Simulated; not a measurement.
# BP (F-43m): V_B, q = −3, part 2 of 2

One charge state (−3) of a vacancy in BP (F-43m), run in a cell of 64 host atoms with 1 B taken out.

Plane-wave PAW DFT, r2SCAN; relaxation and single points of a defect supercell at fixed charge in a uniform background.

So far: The structure; Relaxing the atoms, r2SCAN.

### 3. Single point on the relaxed structure

Level of this step: plane-wave PAW DFT, r2SCAN; single point of a charged defect supercell on the structure relaxed with r2SCAN; PAW set soft_1.

Defect states can disperse in a cell of this size, so the energy is taken again at a 2×2×2 shifted mesh, on the relaxed structure. This run also reports how far each state near the gap is spread.

The sampling is now a 2×2×2 shifted mesh.

File qm3.point/input.yaml:

```yaml
crystal:
  checkpoint: "../qm3.relax.run"
  host: checkpoint
total_charge: -3
basis:
  ecutwfc: 500
  xc_grid: 2
hamiltonian:
  xc: r2scan
  pseudopotentials: { kind: paw, paw: { folder: soft_1 } }
kpoints:
  mp_grid: { grid: [2, 2, 2], shift: [0.5, 0.5, 0.5] }
scf:
  occupations: { method: fermi_dirac, width: 0.01 }
  max_iter: 100
output:
  forces: true
  eigenvalues: true
  charged_corrections:
    epsilon: 9.31
    static_epsilon: 9.42
    defect_position: [0.5, 0.5, 0.5]
  eigenstates: { localisation: true }
  populations: true
checkpoint:
  read: "../qm3.relax.run"
  write: "../qm3.point.run"
  compress: false
  write_wavefunctions: false
  write_every: 100000
```

Launch:

```
$ dft run input.yaml --threads 4 --pin off --max-ram 7536MiB --backend cpu --events-out ev --progress --plain --runs-dir out
```

Numbers of over 12 decimals in the logs are rounded to 6 here.

Log:

```text
[...]
crystal.checkpoint: the structure is that of <dir>, a `relax` run, at its step 5: its result, under r2scan at a charge of -3 e; 63 atoms read, 0 with a starting moment; crystal.structure_sha256 for this input is
[...]
Crystal: 63 atoms, lattice volume = 746.819 Å³
Basis set: ecut = 500 eV, 18949 PW (Γ), exchange–correlation on 144×144×144 points (8 copies of the dense FFT grid, shifted against one another)
Bands: 191, of which v1, the nominal top of the filled ones, is band 128 counted from 1 (127 counted from 0)
Symmetry: 1 space group operations
[...]
k-points: 4 of 8 (time reversal used)
[...]
Stability of the state it starts from, as read at its close in the unpolarized treatment: not read negative (Ritz values of 1 − χ₀K, real part plus size of imaginary part, from 0.98 to 1.4, by its mixing steps under no symmetry)
[...]
SCF iter   6: F=-29143.885690 eV  HF=-29143.885690 eV  |F-HF|=7.78e-9  |Δ(HF+E_count)|=   2.56e-7  Δρ=2.12e-6  dr2=3.71e-8  dr2_τ=1.09e-9  ethr=3.91e-11  ⟨swp⟩=9.0  Hψ=3595  notcnv=0
SCF 1 converged in 6 iterations: F = -29143.885690 eV  dr2 = 3.71e-8
[...]
SCF converged after 6 iterations
Free energy (F): -29143.885690 eV
[...]
Internal energy: -29143.885690 eV  (E = F + TS)
E sigma→0 (E₀):  -29143.885690 eV
Fermi energy:    10.417395 eV
[...]
--- Forces (eV/Å), atoms counted from 1 ---
  atom   1  B      0.04499869     0.04324309    -0.04525035
  atom   2  B      0.04103829     0.04448232    -0.04396167
  [... 9 atoms left out ...]
  atom  12  B     -0.00152853     0.05177223     0.00068411
  [... 3 atoms left out ...]
  atom  16  P     -0.06429790    -0.26256508     0.06038552
  [... 2 atoms left out ...]
  atom  19  B     -0.00637538    -0.00370487    -0.05068978
  [... 3 atoms left out ...]
  atom  23  P     -0.05992006    -0.06059246     0.26507435
  [... 10 atoms left out ...]
  atom  34  B      0.05084695    -0.00550986     0.00494105
  [... 3 atoms left out ...]
  atom  38  P     -0.25674652    -0.06811915     0.06703792
  [... 18 atoms left out ...]
  atom  57  B      0.03583632     0.05967848    -0.05818193
  atom  58  B      0.05777629     0.05981807    -0.03933389
  atom  59  B      0.05966332     0.03966220    -0.06385326
  atom  60  P      0.15821099     0.16703233    -0.16461875
  [... 3 atoms left out ...]
  max |Σ_I F_I| component: 1.82e-3 eV/Å
--- Charged-cell corrections in eV (Makov–Payne, q = -3.000 e, ε = 9.310 of the electrons, 9.420 with the ions) ---
[...]
E_corr1          = +2.176612  (monopole, q²α_M/2εL)
  F Makov-Payne    = n/a  (the rows are of the electrons' constant alone; dft place-levels tells what screens the charge)
[...]
--- Band table (eV) ---
[...]
[... further k-points left out ...]
--- Löwdin populations: 63 sites ---
  site symbol       q [e]
     0      B      3.6598
     1      B      3.6603
  [... 9 atoms left out ...]
    11      B      3.6508
  [... 3 atoms left out ...]
    15      P      4.7338
  [... 2 atoms left out ...]
    18      B      3.6507
  [... 3 atoms left out ...]
    22      P      4.7337
  [... 10 atoms left out ...]
    33      B      3.6507
  [... 3 atoms left out ...]
    37      P      4.7337
  [... 18 atoms left out ...]
    56      B      3.6522
    57      B      3.6524
    58      B      3.6524
    59      P      4.7271
  [... 3 atoms left out ...]
  spilling = 0.008733 (of n_electrons = 256.000000)
```

Elapsed: 21 s, on 4 threads of Intel Xeon 6975P-C (Granite Rapids), shared host; peak memory 3.6 GiB; 84 s of CPU time.

Under r2SCAN at a 2×2×2 shifted mesh the largest force component on this structure is 0.27 eV/Å, so it isn't at rest in these settings.

From eigenstates.tsv, first k-point; energies on the run's zero. The participation number counts the atoms that a state is spread over, of 63; bands count from 0.

| spin | band | energy (eV) | occupation | participation | largest share on | share |
| --- | --- | --- | --- | --- | --- | --- |
| both | 122 | 7.823 | 2.00 | 54.1 | B44 | 0.03 |
| both | 123 | 8.373 | 2.00 | 53.6 | B49 | 0.03 |
| both | 124 | 8.373 | 2.00 | 53.6 | P60 | 0.03 |
| both | 125 | 9.336 | 2.00 | 7.1 | P60 | 0.35 |
| both | 126 | 9.832 | 2.00 | 8.7 | P23 | 0.23 |
| both | 127 | 9.833 | 2.00 | 8.7 | P38 | 0.30 |
| both | 128 | 10.916 | 0.00 | 59.0 | P47 | 0.02 |
| both | 129 | 10.916 | 0.00 | 59.0 | P56 | 0.02 |
| both | 130 | 11.046 | 0.00 | 57.1 | B1 | 0.03 |
| both | 131 | 11.483 | 0.00 | 61.1 | P5 | 0.02 |
| both | 132 | 11.483 | 0.00 | 61.1 | P7 | 0.02 |

Under r2SCAN at the first k-point of a 2×2×2 shifted mesh, the highest filled state is spread over 9 of 63 atoms, and the lowest empty one, 1.08 eV above it, is spread over 59 of 63 atoms.

Löwdin populations of the atoms near the centre, and their excess over far atoms of the same element, which can also hold differences between inequivalent host sites (the log counts sites from 0):

| atom | distance from the centre (Å) | electrons | excess |
| --- | --- | --- | --- |
| P60 | 1.84 | 4.727 | 0.393 |
| P23 | 1.91 | 4.734 | 0.400 |
| P38 | 1.91 | 4.734 | 0.400 |
| P16 | 1.92 | 4.734 | 0.400 |
| B57 | 3.17 | 3.652 | -0.016 |
| B59 | 3.18 | 3.652 | -0.015 |
| B58 | 3.18 | 3.652 | -0.015 |
| B19 | 3.18 | 3.651 | -0.017 |

From the caveats of place-levels on the r2SCAN run of this state at a 2×2×2 shifted mesh, each cut to its opening words:

- charge −3: it parts from the run at its places by a charge that spreads by about 2 Å along one vector (1.6 Å or more is wide), by its potential at epsilon 9.31, taken for [...]
- charge −3: a band-filling correction moves a carrier to the host's band edge, which changes its energy by -0.403 eV
- charge −3: its alignment with the host at atomic sites is doubtful: the mean over the far sites moves by -0.0787 eV from their farther parts to their nearer, more than [...]
- charge −3: its sublattices stand up to 0.0020 Å off the host's, which by the two runs' forces adds about -0.01 eV to its energy against the host's, and moves the band [...]

### 4. Results

```json
{"charge": "−3", "total moment": "none, the run has no spin polarisation", "energy gained in the first finished relaxation of this state as set up": "2.02 eV, from the randomly displaced start", "largest displacement from the ideal sites": "0.12 Å", "atoms nearest to the centre": "P 1.84, P 1.91, P 1.91, P 1.92, B 3.17, B 3.18, B 3.18, B 3.18, B 3.19, B 3.19, B 3.21, B 3.21, B 3.21, B 3.21 Å", "highest filled state at the first k-point": "spread over 9 of 63 atoms", "lowest empty state at the first k-point": "1.08 eV above it, spread over 59 of 63 atoms"}
```

In words: At charge −3 the cell relaxes by 2.02 eV from its start (a figure that depends in part on that start) in its first finished relaxation; after the last one (r2SCAN) atoms stand up to 0.12 Å from the ideal sites; at the first k-point the highest filled state is spread over 9 of 63 atoms and the lowest empty one lies 1.08 eV above it. place-levels (r2SCAN) holds charge −3 at 0 μB, and puts (−2/−3) at 1.37 eV (with band filling) above the valence top, with a gap of 1.37 eV. The energy fell by 2.020 eV from the randomly displaced start; against the sites as typed, P60 ends farthest off, by 0.12 Å, once the mean shift is taken out. Against a neutral run at the same places, place-levels reads the difference in charge as wide (1.99 Å where it is widest against the cell, wide from 1.57 Å); the carrier so read can be that of either run. Under r2SCAN at a 2×2×2 shifted mesh, the place-levels run that reads this state adds a band-filling term of -0.40 eV, which it does where it finds carriers beyond a band edge of the host. Keep in mind: r2SCAN makes the gap too small and tends to spread out bound carriers; force components of up to 0.27 eV/Å remain in a run at the final settings.

[Logs are printed without paths, hosts, clocks, repeated set-up lines and the standing remarks that a program may print on its own settings, such as how far it seeks lower states.]

[Hosts, paths, dates, database ids (printed as entryN), source tags and the programs' standing remarks are cut or masked in the printed files.]

[A defect's name tells the site on which it was built; relaxed atoms can leave that site.]

[For some hosts the program warned that the k-mesh of the response run may be too coarse for force constants and the static dielectric constant; such warnings are not shown here.]
